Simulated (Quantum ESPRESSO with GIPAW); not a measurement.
## Solid-state NMR of ScHO2 by GIPAW

Wanted: NMR shieldings for each site of ScHO2.

Method: DFT, PBEsol, plane-wave PAW (pslibrary 1.0.0 recipes), scalar-relativistic, GIPAW; a patched development version of the program, in Quantum ESPRESSO with GIPAW 8.0dev (patched build).

### 1. Set-up

Symmetry: Cmc2_1, No. 36, orthorhombic system. The conventional cell has a = 3.257 Å, b = 12.907 Å, c = 4.036 Å, α = 90.00°, β = 90.00°, γ = 90.00°. Nearest to Sc lie 6 O at 2.08 to 2.14 Å. O has 2 H at 1.01 to 1.68 Å and 2 Sc at 2.13 Å nearest. Nearest to O lie 4 Sc at 2.08 to 2.14 Å. Nearest to H lie 1 O at 1.01 Å. Farther neighbours and most contacts between anions are not listed.

The cell is a computed entry of the Materials Project; it need not be the form that is stable at ambient conditions.

This structure had its atoms relaxed beforehand (DFT, PBEsol, plane-wave PAW (pslibrary 1.0.0 recipes), Quantum ESPRESSO with GIPAW), starting from the database entry, since shieldings follow bond lengths closely.

### 2. Ground state

GIPAW is a response on top of the ground state, so the wavefunctions come first. Their errors pass straight into the induced current, hence the tight threshold. No empty states are asked for: the response is solved without them. The mesh has a spacing of 0.34 Å⁻¹ at most. The PAW files were made with ld1.x from the pslibrary 1.0.0 recipes, with GIPAW reconstruction switched on.

scf.in

```
&control
  calculation = 'scf'
  prefix = 'x'
  outdir = './tmp/'
  pseudo_dir = './'
/
&system
  ibrav = 0
  nat = 8
  ntyp = 3
  ecutwfc = 60
  ecutrho = 410
  nbnd = 24
/
&electrons
  conv_thr = 1.0d-10
  mixing_beta = 0.7
  electron_maxstep = 100
/
ATOMIC_SPECIES
  Sc 44.956 Sc.pbesol-spn-kjpaw_psl.1.0.0-gipaw.UPF
  O 15.999 O.pbesol-n-kjpaw_psl.1.0.0-gipaw.UPF
  H 1.008 H.pbesol-kjpaw_psl.1.0.0-gipaw.UPF
CELL_PARAMETERS angstrom
  1.62856851 -6.45357057 0.00000000
  1.62856851 6.45357057 0.00000000
  0.00000000 0.00000000 4.03634474
ATOMIC_POSITIONS crystal
  Sc 0.67620076 0.32379924 0.25021876
  Sc 0.32379924 0.67620076 0.75021876
  O 0.06928533 0.93071467 0.24688748
  O 0.93071467 0.06928533 0.74688748
  O 0.28395581 0.71604419 0.24930207
  O 0.71604419 0.28395581 0.74930207
  H 0.01544255 0.98455745 0.06419270
  H 0.98455745 0.01544255 0.56419270
K_POINTS automatic
  6 6 5 0 0 0
```

Command:

```sh
$ mpirun -np 4 pw.x -nk 4 -in scf.in > scf.out
```

Log:

```text
using ibrav=0 with symmetry is DISCOURAGED, use correct ibrav instead

     bravais-lattice index     =            0
     lattice parameter (alat)  =      12.5778  a.u.
     unit-cell volume          =     572.5599 (a.u.)^3
     number of atoms/cell      =            8
     number of atomic types    =            3
     number of electrons       =        48.00
     number of Kohn-Sham states=           24
     kinetic-energy cutoff     =      60.0000  Ry
     charge density cutoff     =     410.0000  Ry
     scf convergence threshold =      1.0E-10
     mixing beta               =       0.7000
     number of iterations used =            8  plain     mixing
     Exchange-correlation= SLA-PW-PSX-PSC
                           (   1   4  10   8   0   0   0)
[...]
Sc               11.00    44.95600     Sc( 1.00)
     O                 6.00    15.99900     O ( 1.00)
     H                 1.00     1.00800     H ( 1.00)

      4 Sym. Ops. (no inversion) found ( 2 have fractional translation)
[...]
number of k points=    39
[...]
Dense  grid:    80325 G-vectors     FFT dimensions: (  81,  81,  50)

     Smooth grid:    35879 G-vectors     FFT dimensions: (  64,  64,  40)

     Check: negative core charge=   -0.000009

     Initial potential from superposition of free atoms

     starting charge      47.9952, renormalised to      48.0000
     Starting wfcs are   38 randomized atomic wfcs

     Self-consistent Calculation

     iteration #  1     ecut=    60.00 Ry     beta= 0.70
     Davidson diagonalization with overlap
     ethr =  1.00E-02,  avg # of iterations =  2.0

     total energy              =    -476.94190307 Ry
     estimated scf accuracy    <       2.13497037 Ry

     iteration #  2     ecut=    60.00 Ry     beta= 0.70
     Davidson diagonalization with overlap
     ethr =  4.45E-03,  avg # of iterations =  7.3

     total energy              =    -477.86621822 Ry
     estimated scf accuracy    <       2.04699981 Ry

     iteration #  3     ecut=    60.00 Ry     beta= 0.70
     Davidson diagonalization with overlap
     ethr =  4.26E-03,  avg # of iterations =  2.0

     total energy              =    -477.67071148 Ry
     estimated scf accuracy    <       0.51597240 Ry

[...]
c_bands: 6 eigenvalues not converged on the other pools
[...]
c_bands: 1 eigenvalues not converged on the other pools
[...]
c_bands:  1 eigenvalues not converged
     c_bands:  1 eigenvalues not converged
     c_bands: 24 eigenvalues not converged on the other pools
[...]
total energy              =    -478.20180369 Ry
[...]
iteration # 82     ecut=    60.00 Ry     beta= 0.70
     Davidson diagonalization with overlap
     ethr =  8.19E-13,  avg # of iterations =  7.3

     total energy              =    -478.20180369 Ry
     estimated scf accuracy    <          1.3E-09 Ry

     iteration # 83     ecut=    60.00 Ry     beta= 0.70
     Davidson diagonalization with overlap
     ethr =  8.19E-13,  avg # of iterations =  7.8

     End of self-consistent calculation
     [one-electron energies left out]

!    total energy              =    -478.20180369 Ry
     total all-electron energy =     -3656.698489 Ry
     estimated scf accuracy    <          2.1E-11 Ry

     The total energy is the sum of the following terms:
     one-electron contribution =    -159.82833260 Ry
     hartree contribution      =     102.00479273 Ry
     xc contribution           =     -65.76097117 Ry
     ewald contribution        =    -200.73055952 Ry
     one-center paw contrib.   =    -153.88673313 Ry

     convergence has been achieved in  83 iterations
[...]
JOB DONE.
```

Wall time 5.9 min (4 MPI ranks of Arm Neoverse V1, shared host); peak memory 0.75 GiB.

It converged in 83 cycles to an estimated accuracy of 2e-11 Ry, on 39 irreducible k-points.

### 3. Shieldings

A uniform field breaks periodicity, so gipaw.x applies it as a wave of small q and takes the limit. It solves for the first-order states, builds the induced current and gets the field at each nucleus by Biot–Savart; the PAW spheres add what the smooth waves miss near the nuclei. pawproj makes the reconstruction use the PAW data sets' own projectors.

nmr.in

```
&inputgipaw
  job = 'nmr'
  prefix = 'x'
  tmp_dir = './tmp/'
  restart_mode = 'from_scratch'
  verbosity = 'low'
  q_gipaw = 0.01
  spline_ps = .true.
  conv_threshold = 1.0d-11
  use_nmr_macroscopic_shape = .false.
  pawproj(1) = .true.
  pawproj(2) = .true.
  pawproj(3) = .true.
/
```

Command:

```sh
$ mpirun -np 4 gipaw.x -in nmr.in > nmr.out
```

Log:

```text
[banner, memory and clock lines left out]
[a note of our patched build left out]

     Parallelizing q-star over 1 images

     IMPORTANT: XC functional enforced from input :
     Exchange-correlation= PBESOL
                           (   1   4  10   8   0   0   0)
     Any further DFT definition will be discarded
     Please, verify this is what you really want

     Check: negative core charge=   -0.000009
[...]
projs nearly linearly dependent: l=0  n1,n2= 1, 2  s=  0.99970544
[...]
alpha_pv=     93.7353 eV

     spline_ps is .false., expect some extrapolation errors

     q-space interpolation up to    72.00 Rydberg

     GIPAW job: nmr
     NMR macroscopic correction: no
[...]
Computing the magnetic susceptibility     isolve=0    ethr=  0.1000E-10
     Starting from scratch
     k-point #    1 of    39      pool #  1    cpu time:       1.2
[...]
End of magnetic susceptibility calculation

     f-sum rule (1st term):
           -47.2106         -0.0000          0.0000
             0.0000        -47.2614          0.0000
             0.0000          0.0000        -47.2286

     f-sum rule (2nd term):
            -1.3883         -0.0000          0.0000
            -0.0000         -1.3321          0.0000
             0.0000          0.0000         -1.3673

     f-sum rule (should be   -48.5821):
           -48.5989         -0.0000          0.0000
            -0.0000        -48.5935          0.0000
             0.0000          0.0000        -48.5958

[... susceptibilities left out ...]
     Contributions to the NMR chemical shifts: -------------------------------

     Macroscopic shape contribution in ppm:                    0.00
             0.0000          0.0000          0.0000
             0.0000          0.0000          0.0000
             0.0000          0.0000          0.0000

     Core contribution in ppm:

     Atom  1  Sc  pos: (  0.244681 -0.341690  0.151741)  core sigma:        1336.06
     Atom  2  Sc  pos: (  0.244681  0.341690  0.454957)  core sigma:        1336.06
     Atom  3  O   pos: (  0.244681  0.835245  0.149721)  core sigma:         270.50
     Atom  4  O   pos: (  0.244681 -0.835245  0.452937)  core sigma:         270.50
     Atom  5  O   pos: (  0.244681  0.418954  0.151185)  core sigma:         270.50
     Atom  6  O   pos: (  0.244681 -0.418954  0.454401)  core sigma:         270.50
     Atom  7  H   pos: (  0.244681  0.939657  0.038929)  core sigma:           0.00
     Atom  8  H   pos: (  0.244681 -0.939657  0.342145)  core sigma:           0.00

     Bare contribution in ppm:

     Atom  1  Sc  pos: (  0.244681 -0.341690  0.151741)  bare sigma:         -22.28
[...]
Atom  2  Sc  pos: (  0.244681  0.341690  0.454957)  bare sigma:         -22.28
[...]
Atom  3  O   pos: (  0.244681  0.835245  0.149721)  bare sigma:          16.81
[...]
Atom  4  O   pos: (  0.244681 -0.835245  0.452937)  bare sigma:          16.81
[...]
Atom  5  O   pos: (  0.244681  0.418954  0.151185)  bare sigma:         -64.12
[...]
Atom  6  O   pos: (  0.244681 -0.418954  0.454401)  bare sigma:         -64.12
[...]
Atom  7  H   pos: (  0.244681  0.939657  0.038929)  bare sigma:          13.87
[...]
Atom  8  H   pos: (  0.244681 -0.939657  0.342145)  bare sigma:          13.87
[...]
Diamagnetic contribution in ppm:

     Atom  1  Sc  pos: (  0.244681 -0.341690  0.151741)  dia sigma:          -9.37
[...]
Atom  2  Sc  pos: (  0.244681  0.341690  0.454957)  dia sigma:          -9.37
[...]
Atom  3  O   pos: (  0.244681  0.835245  0.149721)  dia sigma:          17.86
[...]
Atom  4  O   pos: (  0.244681 -0.835245  0.452937)  dia sigma:          17.86
[...]
Atom  5  O   pos: (  0.244681  0.418954  0.151185)  dia sigma:          17.57
[...]
Atom  6  O   pos: (  0.244681 -0.418954  0.454401)  dia sigma:          17.57
[...]
Atom  7  H   pos: (  0.244681  0.939657  0.038929)  dia sigma:           0.90
[...]
Atom  8  H   pos: (  0.244681 -0.939657  0.342145)  dia sigma:           0.90
[...]
Paramagnetic contribution in ppm:

     Atom  1  Sc  pos: (  0.244681 -0.341690  0.151741)  para sigma:        -242.63
[...]
Atom  2  Sc  pos: (  0.244681  0.341690  0.454957)  para sigma:        -242.63
[...]
Atom  3  O   pos: (  0.244681  0.835245  0.149721)  para sigma:         -27.33
[...]
Atom  4  O   pos: (  0.244681 -0.835245  0.452937)  para sigma:         -27.33
[...]
Atom  5  O   pos: (  0.244681  0.418954  0.151185)  para sigma:        -196.63
[...]
Atom  6  O   pos: (  0.244681 -0.418954  0.454401)  para sigma:        -196.63
[...]
Atom  7  H   pos: (  0.244681  0.939657  0.038929)  para sigma:           0.00
[...]
Atom  8  H   pos: (  0.244681 -0.939657  0.342145)  para sigma:           0.00
[...]
Paramagnetic US occ-occ contribution in ppm:

     Atom  1  Sc  pos: (  0.244681 -0.341690  0.151741)  para_oo sigma:          -4.02
[...]
Atom  2  Sc  pos: (  0.244681  0.341690  0.454957)  para_oo sigma:          -4.02
[...]
Atom  3  O   pos: (  0.244681  0.835245  0.149721)  para_oo sigma:           1.83
[...]
Atom  4  O   pos: (  0.244681 -0.835245  0.452937)  para_oo sigma:           1.83
[...]
Atom  5  O   pos: (  0.244681  0.418954  0.151185)  para_oo sigma:           4.65
[...]
Atom  6  O   pos: (  0.244681 -0.418954  0.454401)  para_oo sigma:           4.65
[...]
Atom  7  H   pos: (  0.244681  0.939657  0.038929)  para_oo sigma:           0.00
[...]
Atom  8  H   pos: (  0.244681 -0.939657  0.342145)  para_oo sigma:           0.00
[...]
Paramagnetic US L_R Q_R contribution in ppm:

     Atom  1  Sc  pos: (  0.244681 -0.341690  0.151741)  para_lq sigma:        -374.59
[...]
Atom  2  Sc  pos: (  0.244681  0.341690  0.454957)  para_lq sigma:        -374.59
[...]
Atom  3  O   pos: (  0.244681  0.835245  0.149721)  para_lq sigma:        -215.15
[...]
Atom  4  O   pos: (  0.244681 -0.835245  0.452937)  para_lq sigma:        -215.15
[...]
Atom  5  O   pos: (  0.244681  0.418954  0.151185)  para_lq sigma:        -234.39
[...]
Atom  6  O   pos: (  0.244681 -0.418954  0.454401)  para_lq sigma:        -234.39
[...]
Atom  7  H   pos: (  0.244681  0.939657  0.038929)  para_lq sigma:           0.00
[...]
Atom  8  H   pos: (  0.244681 -0.939657  0.342145)  para_lq sigma:           0.00
[...]
Total NMR chemical shifts in ppm: ---------------------------------------
     (adopting the Simpson convention for anisotropy and asymmetry)-----------

     Atom  1  Sc  pos: (  0.244681 -0.341690  0.151741)  Total sigma:         683.18
           682.0168         -0.0000          0.0000
            -0.0000        678.8188          2.0417
            -0.0000         -5.7204        688.7011

     Sc      1    anisotropy:      8.78    eta:    0.6029
[...]
Atom  2  Sc  pos: (  0.244681  0.341690  0.454957)  Total sigma:         683.18
[... its tensor is left out ...]
     Atom  3  O   pos: (  0.244681  0.835245  0.149721)  Total sigma:          64.53
           113.2270         -0.0000          0.0000
            -0.0000         85.7484         40.3077
            -0.0000         73.2813         -5.3874

     O       3    anisotropy:   -145.75    eta:    0.0024
[...]
Atom  4  O   pos: (  0.244681 -0.835245  0.452937)  Total sigma:          64.53
[... its tensor is left out ...]
     Atom  5  O   pos: (  0.244681  0.418954  0.151185)  Total sigma:        -202.41
          -243.9584         -0.0000          0.0000
             0.0000       -224.6899         -2.0700
             0.0000          6.1273       -138.5888

     O       5    anisotropy:     95.81    eta:    0.3009
[...]
Atom  6  O   pos: (  0.244681 -0.418954  0.454401)  Total sigma:        -202.41
[... its tensor is left out ...]
     Atom  7  H   pos: (  0.244681  0.939657  0.038929)  Total sigma:          14.76
             6.4948         -0.0000          0.0000
            -0.0000         17.6647        -12.1717
             0.0000        -10.2294         20.1287

     H       7    anisotropy:     23.10    eta:    0.0736
[...]
Atom  8  H   pos: (  0.244681 -0.939657  0.342145)  Total sigma:          14.76
[... its tensor is left out ...]
```

Wall time 17 min (4 MPI ranks); peak memory 0.49 GiB.

The f-sum rule is met to 0.017 of 48.6 (0.03 %). Converged shieldings require that this miss be small, but a small miss does not prove them.

From the symmetric part of each tensor, with principal values σ11 ≤ σ22 ≤ σ33: σ_iso is their mean, the span is σ33 − σ11 and the skew 3(σ_iso − σ22)/span. (gipaw.x prints an anisotropy in another convention.)

```
site  atom no.  atoms in cell  σ_iso (ppm)  span (ppm)   skew
  Sc         1              2          683          11   0.33
O(1)         3              2         64.5       145.9  -1.00
O(2)         5              2       -202.4       105.4   0.64
   H         7              2        14.76       23.67   0.90
```

The macroscopic shape term is switched off. For a spherical sample the valence susceptibility of this run would add about 5 ppm to every site, a rough estimate, since the susceptibility converges slowly and lacks part of the PAW terms. Differences within the crystal don't depend on it, but shieldings of different compounds can't be compared to better than a few ppm without it.

In this run the largest span is that of O(1) (site symmetry m), with principal values -32.6, 113.0 and 113.2 ppm. On H the most shielded direction lies along its short bond to O.

17O and 45Sc also have a quadrupolar coupling here. It is not given: on PAW files the efg job of this gipaw.x leaves out the augmentation charge of neighbouring atoms and can miss by tens of per cent.

### 4. From shieldings to shifts

A shielding is counted from the bare nucleus and a shift from a reference compound, with the opposite sign. A fitted line does better than one reference, as its slope takes up part of the functional's error. For ¹H and ⁷Li, with little paramagnetic shielding, slope and scatter come mostly from geometry, vibration and the shape term.

To turn shieldings into shifts, lines fitted to measured solids are used. 1H: δ = (29.71 − σ) / 1.204, zero at TMS, fitted to 11 measured values, from Ca(BH4)2, Ca(OH)2, CsH2PO4, LiBH4, LiH, MgH2, NaH, NaOH and NH4H2PO4, with a scatter of 0.61 ppm r.m.s., with σ taken with the shape term of a sphere (4.8 ppm here). Kinds of site that fitted badly were split off after the misses were seen, so the scatter is that of the points kept.

Covalently bonded atoms count as neighbours within 1.18 times the sum of their radii. Otherwise a cation's neighbours lie within 1.2 times its shortest bond (1.3 for large cations, each anion's radius taken off where they differ), and an anion's are the cations that count it.

```
site  atom no.  atoms in cell                       surroundings     bonds (Å)  δ_iso (ppm)
  Sc         1              2                               ScO6  2.08 to 2.14            -
O(1)         3              2             hydroxyl; 3 neighbours  1.01 to 2.13            -
O(2)         5              2                       bound to Sc4  2.08 to 2.14            -
   H         7              2  bound to O, H bond to O at 1.68 Å         1.013         8.39
```

By surroundings the O shieldings are 4-coordinate: -202.4; hydroxyl: 64.5 ppm.

Simulated spectrum, 1H MAS at 40 kHz, 23.5 T (1000.6 MHz), lines broadened by 0.5 ppm; rigid lattice, with dipolar and J couplings left out: a single narrow line at 8.39 ppm.

### 5. Cost against result

Each row names what was changed: another functional shows how far the paramagnetic term hangs on the exchange-correlation form.

Changes of σ_iso (ppm) against the run above (PBEsol, cutoffs 60 and 410 Ry, mesh 6×6×5, 1.5 h). Times are CPU times of pw.x and gipaw.x together, on 4 MPI ranks of Arm Neoverse V1, shared host; on a shared host they are rough.

```
run  CPU time  f-sum miss     Sc   O(1)   O(2)      H
LDA    80 min       0.017  -23.7  -12.5  -18.9  -0.35
```

### 6. Results

| Item | Value |
| --- | --- |
| 1H shift | 8.39 ppm |
| 17O shielding without shape term | -202.4, 64.5 ppm |
| 45Sc shielding without shape term | 683 ppm |

What this shows: 1H has one site (bound to O, H bond to O at 1.68 Å), with isotropic shift 8.39 ppm. A finer mesh and a higher cutoff were not carried through on these files. The largest change with the functional is 23.7 ppm in absolute shielding; part of that drops out once each functional has its own reference line. Semilocal functionals place the empty 3d states of Sc too low, which is known to deshield neighbouring O too much. Hydrogen's values are less sure: spans of ¹H carry errors of some ppm on PAW files, the bulk susceptibility matters on its narrow scale, and it is treated as a fixed classical nucleus at 0 K. This build of gipaw.x prints that it is not audited and that its numbers are no references by themselves. It also reports spline_ps as false although the input sets it; why was not traced. pw.x warned of eigenvalues not converged in some cycles of 2 ground-state runs, which then met the threshold.

[Banner, clock, file and message-heading lines were taken out of the pw.x and gipaw.x logs.]

[Logs are printed without paths, hosts, clocks, repeated set-up lines and the standing remarks that a program may print on its own settings, such as how far it seeks lower states.]

[Hosts, paths, dates, database ids (printed as entryN), source tags and the programs' standing remarks are cut or masked in the printed files.]

[Where no reference line passes its bar on scatter, no shift is given, so a measured shift of this compound may stand uncompared.]
